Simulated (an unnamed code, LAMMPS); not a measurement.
# Relaxing Zn23Cd16S39 with crystalline order left by the classical run (78 atoms)

How does Zn23Cd16S39 with crystalline order left by the classical run (78 atoms) relax, and what do bonds, charges and levels look like afterwards?

Calculated with the unnamed code; Kohn-Sham DFT, revPBE, PAW (set soft_2), plane waves.

This is a report of a sequence of runs, with most program output left out.

### Step 1. Set-up

The cell holds 78 atoms: 23 Zn, 16 Cd and 39 S. Its edges and angles: a = 12.226 Å, b = 12.226 Å, c = 12.226 Å, α = 90.0°, β = 90.0°, γ = 90.0°. 78 atoms (23 Zn, 16 Cd, 39 S) placed at random at 4.14 g/cm³, melted at 2500 K for 10 ps at fixed volume with the Stillinger-Weber II-VI potential (Zhou et al., Phys. Rev. B 88, 085309 (2013)). Quenched from 2500 K to 500 K at 5 K/ps and fixed volume, held 5 ps.

Before any run, some limits are plain. The quench rate of 5 K/ps is orders of magnitude faster than experiment, which tends to freeze in extra defects. The starting topology of bonds comes from the classical model. Only the Γ point is sampled, in a cell whose shortest periodic width is 12 Å.

### Step 2. How the cell was made

A classical potential makes the cell.

This step: classical MD, Stillinger-Weber II-VI potential (Zhou et al., Phys. Rev. B 88, 085309 (2013)) (LAMMPS 22 Jul 2025 - Update 4).

in.lmp reads:

```
# melt-quench of Zn23Cd16S39
units metal
atom_style atomic
boundary p p p
region box block 0 12.2258 0 12.2258 0 12.2258
create_box 3 box
mass 1 65.3800   # Zn
mass 2 112.4140   # Cd
mass 3 32.0600   # S
create_atoms 1 random 23 225607 NULL overlap 2.06 maxtry 2000
create_atoms 2 random 16 225614 NULL overlap 2.06 maxtry 2000
create_atoms 3 random 39 225621 NULL overlap 2.06 maxtry 2000
pair_style sw
pair_coeff * * CdTeZnSeHgS0.sw Zn Cd S
neigh_modify delay 0 every 1 check yes
thermo_style custom step time temp pe press density
thermo_modify norm yes
timestep 0.001
thermo 100
min_style cg
minimize 1e-4 1e-4 200 2000
reset_timestep 0
velocity all create 2500 225608 mom yes dist gaussian
fix lim all nve/limit 0.05
fix lan all langevin 2500 2500 0.1 225609 zero yes
thermo 500
run 1000 post no
unfix lim
unfix lan
thermo 1666
fix md all nvt temp 2500 2500 0.1
run 10000 post no
unfix md
thermo 40000
fix md all nvt temp 2500 500 0.1
run 400000 post no
unfix md
thermo 2500
fix md all nvt temp 500 500 0.1
run 5000 post no
unfix md
write_dump all custom glass.dump id type xs ys zs modify sort id
```

Launch:

```console
> lmp -in in.lmp -log none -nocite
```

### Step 3. Single point at the start

The forces at the start show how far the geometry lies from a minimum of this functional.

input.yaml reads:

```yaml
crystal:
  lattice:
    - [12.2258, 0.0, 0.0]
    - [0.0, 12.2258, 0.0]
    - [0.0, 0.0, 12.2258]
  atoms:
    - { symbol: Zn, position: [0.12058, 0.63513, 0.03336] }
    - { symbol: Zn, position: [0.62654, 0.24576, 0.42232] }
    - { symbol: Zn, position: [0.65693, 0.3896, 0.15984] }
    - { symbol: Zn, position: [0.59663, 0.08565, 0.68066] }
    - { symbol: Zn, position: [0.95865, 0.93907, 0.05594] }
    - { symbol: Zn, position: [0.29058, 0.89596, 0.10307] }
    - { symbol: Zn, position: [0.40898, 0.63303, 0.9026] }
    - { symbol: Zn, position: [0.52067, 0.31836, 0.87301] }
[... 66 atom lines left out ...]
    - { symbol: S, position: [0.45052, 0.1801, 0.75638] }
    - { symbol: S, position: [0.39256, 0.23855, 0.15149] }
    - { symbol: S, position: [0.55431, 0.92662, 0.55583] }
    - { symbol: S, position: [0.97818, 0.93338, 0.86478] }
kpoints:
  mp_grid: { grid: [1, 1, 1] }
hamiltonian:
  xc: revpbe
scf:
  occupations: { method: fermi_dirac, width: 0.05 }
output:
  forces: true
```

Launch:

```console
> dft run input.yaml --threads 4 --pin off --max-ram 8192MiB --backend cpu --events-out ev --progress --plain --runs-dir out
```

The job ended after 25 s (4 threads of Intel Xeon Gold 6455B (Sapphire Rapids), shared host; peak memory 2.8 GiB; 88 s of CPU time).

Read from the output:

| Quantity | Value |
| --- | --- |
| free energy | -243905.6819 eV |
| free energy per atom | -3126.9959 eV/atom |
| SCF cycles | 15 |
| r.m.s. force component | 0.5454 eV/Å |
| longest force | 1.941 eV/Å |
| Fermi energy | 6.212 eV |

The r.m.s. force component of 0.55 eV/Å sets the starting point.

Neighbours are counted within 3.02 Å (S-Zn), 3.12 Å (S-Cd).

Length of the force by element and coordination:

| element | coordination | atoms | mean length of the force (eV/Å) | spread | least | most |
| --- | --- | --- | --- | --- | --- | --- |
| Cd | all | 16 | 0.905 | 0.374 | 0.273 | 1.53 |
| Cd | 3 | 7 | 0.805 | 0.238 | 0.410 | 1.08 |
| Cd | 4 | 9 | 0.983 | 0.437 | 0.273 | 1.53 |
| S | all | 39 | 0.892 | 0.415 | 0.157 | 1.94 |
| S | 2 | 2 | 0.837 | 0.373 | 0.464 | 1.21 |
| S | 3 | 8 | 1.00 | 0.401 | 0.369 | 1.61 |
| S | 4 | 29 | 0.865 | 0.416 | 0.157 | 1.94 |
| Zn | all | 23 | 0.768 | 0.360 | 0.281 | 1.60 |
| Zn | 3 | 5 | 1.23 | 0.388 | 0.507 | 1.60 |
| Zn | 4 | 18 | 0.641 | 0.223 | 0.281 | 1.09 |

### Step 4. Relaxation

The atoms are relaxed in the fixed cell, aiming at the force tolerance of the input.

input.yaml, as its differences from that of step 3:

```diff
@@ -15 +15,4 @@
   forces: true
+relax:
+  f_tol: 0.05
+  max_steps: 120
```

The job ended after 3.3 min (4 threads; peak memory 2.8 GiB).

Relaxation path:

```csv
step,energy less that of the first step (eV),largest force component (eV/Å)
1,0.0000,1.6656
2,-4.1761,1.1593
3,-6.0343,0.8006
4,-7.3070,0.6636
5,-8.1097,0.6435
6,-8.7437,1.1024
7,-9.4091,1.1516
8,-9.7152,1.0917
9,-10.0943,0.3065
10,-10.3013,0.1792
11,-10.4446,0.4302
12,-10.5882,0.2806
13,-10.7344,0.2198
14,-10.7411,0.4879
15,-10.7872,0.0618
16,-10.7872,0.0619
17,-10.7907,0.0452
```

The atoms that moved most (Å):

```csv
atom,dx,dy,dz,length
Cd33,-0.296,-0.762,-1.212,1.461
Cd37,0.067,-0.272,1.207,1.239
S57,-0.961,0.182,0.649,1.174
S70,-0.625,-0.182,-0.884,1.097
S41,0.307,0.503,0.925,1.097
Zn16,-0.303,0.622,-0.616,0.927
Cd25,-0.442,-0.298,-0.741,0.912
Zn5,0.698,-0.205,-0.282,0.780
```

The relaxation changed the energy by -138 meV/atom, and atoms moved by 0.47 Å r.m.s., 1.5 Å at most.

### Step 5. Distances and neighbours after relaxation

Bonds before and after, by the cutoffs listed below:

```csv
pair,bonds before,bonds after,mean before (Å),mean after (Å),spread before (Å),spread after (Å)
S-Zn,87,88,2.404,2.367,0.079,0.061
S-Cd,57,58,2.548,2.558,0.099,0.091
```

Density 4.14 g/cm³, 23.43 Å³ an atom.

Pair distribution functions g(r), in bins of 0.2 Å:

```
r (Å)  total   S-S  S-Zn  S-Cd  Zn-Zn  Zn-Cd  Cd-Cd
 2.10   0.10  0.21  0.17  0.00   0.00   0.00   0.00
 2.30   2.63  0.00  8.94  0.00   0.00   0.00   0.00
 2.50   2.71  0.00  3.67  7.91   0.00   0.00   0.00
 2.70   0.44  0.00  0.00  2.15   0.00   0.00   0.00
 2.90   0.09  0.00  0.00  0.29   0.00   0.00   0.69
 3.10   0.13  0.00  0.08  0.12   0.30   0.43   0.00
 3.30   0.20  0.35  0.15  0.00   0.50   0.18   0.00
 3.50   0.50  0.92  0.00  0.00   1.37   1.10   0.47
 3.70   1.44  2.67  0.18  0.51   3.19   2.71   0.43
 3.90   2.07  3.65  0.17  0.23   4.69   3.47   5.60
 4.10   1.88  3.03  1.10  0.69   3.12   2.46   2.07
 4.30   1.50  1.77  1.49  1.50   0.75   1.18   2.46
 4.50   1.16  0.57  1.88  1.71   0.14   0.59   0.56
 4.70   0.89  0.22  1.44  1.52   0.25   0.36   0.78
 4.90   0.77  0.16  1.18  1.36   0.11   0.33   1.19
 5.10   0.49  0.36  0.66  0.85   0.21   0.07   0.22
 5.30   0.70  0.47  0.75  0.75   0.49   1.20   0.40
 5.50   0.76  0.79  0.80  0.81   0.45   0.84   0.38
 5.70   0.98  0.62  1.50  1.18   0.50   0.55   0.88
 5.90   1.17  0.63  1.71  1.54   0.78   0.79   0.80
```

Bonds by pair of elements; cutoffs follow the first minimum of g(r), held within bounds set by covalent radii, and pairs that aren't listed don't count as bonded:

| pair A-B | cutoff (Å) | bonds | mean length (Å) | spread (Å) | shortest (Å) | B about A | A about B |
| --- | --- | --- | --- | --- | --- | --- | --- |
| S-S | 2.37 | 1 | 2.12 | 0 | 2.12 | 0.051 | 0.051 |
| S-Zn | 2.88 | 88 | 2.37 | 0.061 | 2.19 | 2.26 | 3.83 |
| S-Cd | 3.02 | 58 | 2.56 | 0.091 | 2.42 | 1.49 | 3.62 |

How many atoms have how many bonded neighbours:

```csv
element,mean,3,4
Cd,3.62,6,10
S,3.79,8,31
Zn,3.83,4,19
```

Bond angles, per cent of each kind in bins of 5°:

| angle (°) | S-Zn-S | Cd-S-Zn | S-Cd-S | Zn-S-Zn | Cd-S-Cd |
| --- | --- | --- | --- | --- | --- |
| 75–80 | 0.0 | 0.0 | 1.3 | 1.3 | 0.0 |
| 80–85 | 0.0 | 2.1 | 1.3 | 1.3 | 0.0 |
| 85–90 | 1.6 | 0.0 | 2.6 | 2.6 | 2.8 |
| 90–95 | 3.2 | 6.5 | 3.9 | 1.3 | 5.6 |
| 95–100 | 7.9 | 11.8 | 9.0 | 6.5 | 16.7 |
| 100–105 | 19.8 | 18.3 | 17.9 | 16.9 | 25.0 |
| 105–110 | 15.9 | 20.4 | 14.1 | 15.6 | 8.3 |
| 110–115 | 22.2 | 18.3 | 17.9 | 23.4 | 19.4 |
| 115–120 | 17.5 | 10.8 | 14.1 | 18.2 | 11.1 |
| 120–125 | 7.9 | 7.5 | 10.3 | 9.1 | 5.6 |
| 125–130 | 3.2 | 1.1 | 3.9 | 2.6 | 2.8 |
| 130–135 | 0.8 | 2.1 | 2.6 | 0.0 | 2.8 |
| 135–140 | 0.0 | 0.0 | 1.3 | 0.0 | 0.0 |
| 140–145 | 0.0 | 0.0 | 0.0 | 0.0 | 0.0 |
| 145–150 | 0.0 | 0.0 | 0.0 | 1.3 | 0.0 |
| 150–155 | 0.0 | 1.1 | 0.0 | 0.0 | 0.0 |

Bond angles (no mean is given where the spread exceeds 20°):

```
  angle  count  mean (°)  spread (°)
 S-Zn-S    126       110           9
Cd-S-Zn     93       108        10.6
 S-Cd-S     78       109        11.5
Zn-S-Zn     77       110        10.5
Cd-S-Cd     36       108        10.1
```

Bond length by coordination (bonds to H left out):

| element | coordination | atoms | mean bond length (Å) |
| --- | --- | --- | --- |
| Cd | 3 | 6 | 2.56 |
| Cd | 4 | 10 | 2.56 |
| S | 3 | 8 | 2.36 |
| S | 4 | 31 | 2.45 |
| Zn | 3 | 4 | 2.31 |
| Zn | 4 | 19 | 2.38 |

Rings of the network by King's shortest-path rule, up to 12 atoms, one path for each pair of neighbours; H, halogens, alkali and alkaline-earth atoms are left out, and the last column divides by all other atoms, bonded or not:

```csv
ring size (atoms),rings,per network atom
4,2,0.026
5,2,0.026
6,108,1.39
8,11,0.141
9,2,0.026
10,2,0.026
```

For some of the pairs, g(r) has its first main peak near 3.9 Å (S-S), 2.4 Å (S-Zn), 2.5 Å (S-Cd), 3.9 Å (Zn-Zn), 4.0 Å (Zn-Cd) and 3.9 Å (Cd-Cd). Counting bonds as in the table, 62 % of Cd atoms have 4, 79 % of S atoms have 4 and 83 % of Zn atoms have 4 bonded neighbours. The S-Zn-S angle averages 110° with a spread of 9°. Rings of 6 atoms are the most common (85 % of those counted); sizes run from 4 to 10.

### Step 6. Single point at the relaxed geometry

The electronic structure is read at the final geometry, in a run of its own.

input.yaml reads:

```yaml
crystal:
  lattice:
    - [12.2258, 0.0, 0.0]
    - [0.0, 12.2258, 0.0]
    - [0.0, 0.0, 12.2258]
  atoms:
    - { symbol: Zn, position: [0.10187, 0.64749, 0.03805] }
    - { symbol: Zn, position: [0.63852, 0.235, 0.43498] }
    - { symbol: Zn, position: [0.64261, 0.41151, 0.17132] }
    - { symbol: Zn, position: [0.6006, 0.05938, 0.68819] }
    - { symbol: Zn, position: [0.01573, 0.92232, 0.0329] }
    - { symbol: Zn, position: [0.29907, 0.89504, 0.08467] }
    - { symbol: Zn, position: [0.39488, 0.63952, 0.9021] }
    - { symbol: Zn, position: [0.50189, 0.32451, 0.89285] }
[... 66 atom lines left out ...]
    - { symbol: S, position: [0.46103, 0.18023, 0.76353] }
    - { symbol: S, position: [0.40327, 0.29011, 0.18557] }
    - { symbol: S, position: [0.56527, 0.91078, 0.55072] }
    - { symbol: S, position: [0.98227, 0.94552, 0.8583] }
kpoints:
  mp_grid: { grid: [1, 1, 1] }
hamiltonian:
  xc: revpbe
scf:
  occupations: { method: fermi_dirac, width: 0.05 }
output:
  forces: true
  stress: true
  populations: true
  dos:
    method: { smearing: { sigma: 0.15 } }
    de: 0.1
    projected: { site_lists: { Cd: [Cd], S: [S], Zn: [Zn] } }
  eigenvalues: true
  write_density: true
  write_potential: true
  volumetric_format: npy
  elf: true
```

Wall time 24 s (4 threads); peak memory 2.8 GiB; 89 s of CPU time.

Read from the output:

```
free energy                                      : -243916.4725 eV
free energy per atom                             : -3127.1343 eV/atom
SCF cycles                                       : 11
pressure                                         : 2.14 GPa
r.m.s. force component                           : 0.01179 eV/Å
longest force                                    : 0.06039 eV/Å
Fermi energy                                     : 6.532 eV
gap (highest filled to lowest empty level) : 1.56 eV
spilling of the projection                       : 0.009278
```

Löwdin charges by element and coordination (they lack the spilled electrons, 0.099 e an atom on average):

```
element  coordination  atoms  mean charge (e)  spread  least    most
     Cd           all     16             1.21   0.104  0.890    1.28
     Cd             3      6             1.13   0.131  0.890    1.22
     Cd             4     10             1.26  0.0075   1.25    1.28
      S           all     39            -1.04   0.136  -1.11  -0.410
      S             3      8           -0.902   0.254  -1.11  -0.410
      S             4     31            -1.08  0.0163  -1.11   -1.05
     Zn           all     23             1.26   0.034   1.11    1.29
     Zn             3      4             1.21  0.0564   1.11    1.25
     Zn             4     19             1.27  0.0068   1.26    1.29
```

Density of states as counts of states in windows of 1 eV (from the Fermi level), total and the larger projections:

```csv
from (eV),to (eV),total,Zn d,S p,Cd d,Zn s
-10,-9,6.0,0.0,0.2,5.7,0.0
-9,-8,147.3,1.6,4.8,138.9,0.4
-8,-7,89.5,75.6,5.7,6.8,0.6
-7,-6,147.2,137.7,5.7,1.2,0.8
-6,-5,28.9,3.1,16.8,0.5,5.5
-5,-4,38.4,2.6,24.9,0.8,3.4
-4,-3,42.4,2.2,33.5,0.8,1.3
-3,-2,68.0,2.9,59.5,1.3,0.6
-2,-1,51.0,1.9,45.1,1.1,0.3
-1,0,5.3,0.2,4.3,0.1,0.1
0,1,2.0,0.0,0.4,0.0,0.4
1,2,8.7,0.0,2.6,0.0,1.3
2,3,33.8,0.1,7.1,0.1,6.1
3,4,40.3,0.1,8.2,0.0,9.3
4,5,44.3,0.1,4.4,0.0,4.2
```

Between -26 and -10 eV lie 78 more states.

The stored curve holds about 702 of the 830 electrons; the rest, give or take the few that broadening carries across the Fermi level, lie in deeper levels below its range.

The levels nearest the highest filled one (over half full), pooled over k-points and spins:

```
level less the highest filled one (eV)  occupation
                                -0.379           2
                                -0.368           2
                                -0.270           2
                                 -0.14           2
                               -0.0271           2
                                     0           2
                                  1.56           0
                                  2.11           0
                                  2.28           0
                                  2.68           0
                                  2.73           0
                                  2.84           0
```

Mean Löwdin charges: Cd +1.21, S -1.04, Zn +1.26 e (they miss 0.93 % of the electrons, so they add up to more than the cell's charge).

A closer look about S57, whose charge lies farthest from its element's mean: 9 atoms, nearest first, numbered in the order of the input, with positions taken from that point.

| atom | x | y | z | distance (Å) | bonds | Löwdin charge (e) |
| --- | --- | --- | --- | --- | --- | --- |
| S57 | 0.00 | 0.00 | 0.00 | 0.00 | 3 | -0.41 |
| S76 | -1.69 | 0.27 | 1.25 | 2.12 | 3 | -0.53 |
| Zn3 | 1.23 | 1.75 | 1.08 | 2.40 | 4 | 1.26 |
| Zn8 | -0.49 | 0.69 | -2.33 | 2.48 | 4 | 1.27 |
| S50 | 0.66 | -1.93 | 2.63 | 3.33 | 3 | -1.01 |
| Zn18 | -2.36 | 2.39 | 0.48 | 3.39 | 4 | 1.27 |
| S58 | -1.59 | -3.02 | -0.87 | 3.52 | 3 | -1.05 |
| S44 | -2.19 | 2.28 | -1.81 | 3.64 | 4 | -1.10 |
| S63 | -0.47 | 3.27 | 1.70 | 3.72 | 4 | -1.10 |

The column of bonds counts only the pairs S-S within 2.37 Å, S-Zn within 2.88 Å, S-Cd within 3.02 Å; other neighbours, such as metal atoms beside each other in a compound, aren't counted, and periodic images can show an atom twice.

### Step 7. What came out

- energy change in the relaxation: -138.3 meV/atom
- r.m.s. displacement: 0.4674 Å
- largest displacement: 1.461 Å
- free energy per atom: -3127.1343 eV/atom
- pressure: 2.14 GPa
- r.m.s. force component: 0.01179 eV/Å
- gap (highest filled to lowest empty level): 1.56 eV
- wall time of the 3 DFT runs: 4.1 min

What this shows: Relaxation lowers the energy by 138 meV/atom and moves atoms by 0.47 Å r.m.s.; the r.m.s. force component goes from 0.55 to 0.012 eV/Å. By the final cutoffs 0 of 144 bonded pairs parted and 3 joined. First to last step the energy falls by 10.791 eV; the largest move, 1.46 Å, is that of Cd33. The S-Zn bonds change most in mean length: from 2.404 Å (spread 0.079) to 2.367 Å (spread 0.061), and their number from 87 to 88. Counting bonds as in the table, 62 % of Cd atoms have 4, 79 % of S atoms have 4 and 83 % of Zn atoms have 4 bonded neighbours. Between filled and empty levels lie 1.56 eV (at Γ alone); a semilocal functional tends to put such gaps too low. In a disordered cell it changes from sample to sample, and tail or defect levels can set it.

**Limits.** The network of bonds at the start is that of the classical potential that made the cell; in DFT 0 of its 144 bonded pairs passed out of the cutoffs and 3 came within them. The pressure of 2.1 GPa says that the cell would expand at this level of theory.

[Logs are printed without paths, hosts, clocks, repeated set-up lines and the standing remarks that a program may print on its own settings, such as how far it seeks lower states.]

[Hosts, paths, dates, database ids (printed as entryN), source tags and the programs' standing remarks are cut or masked in the printed files.]
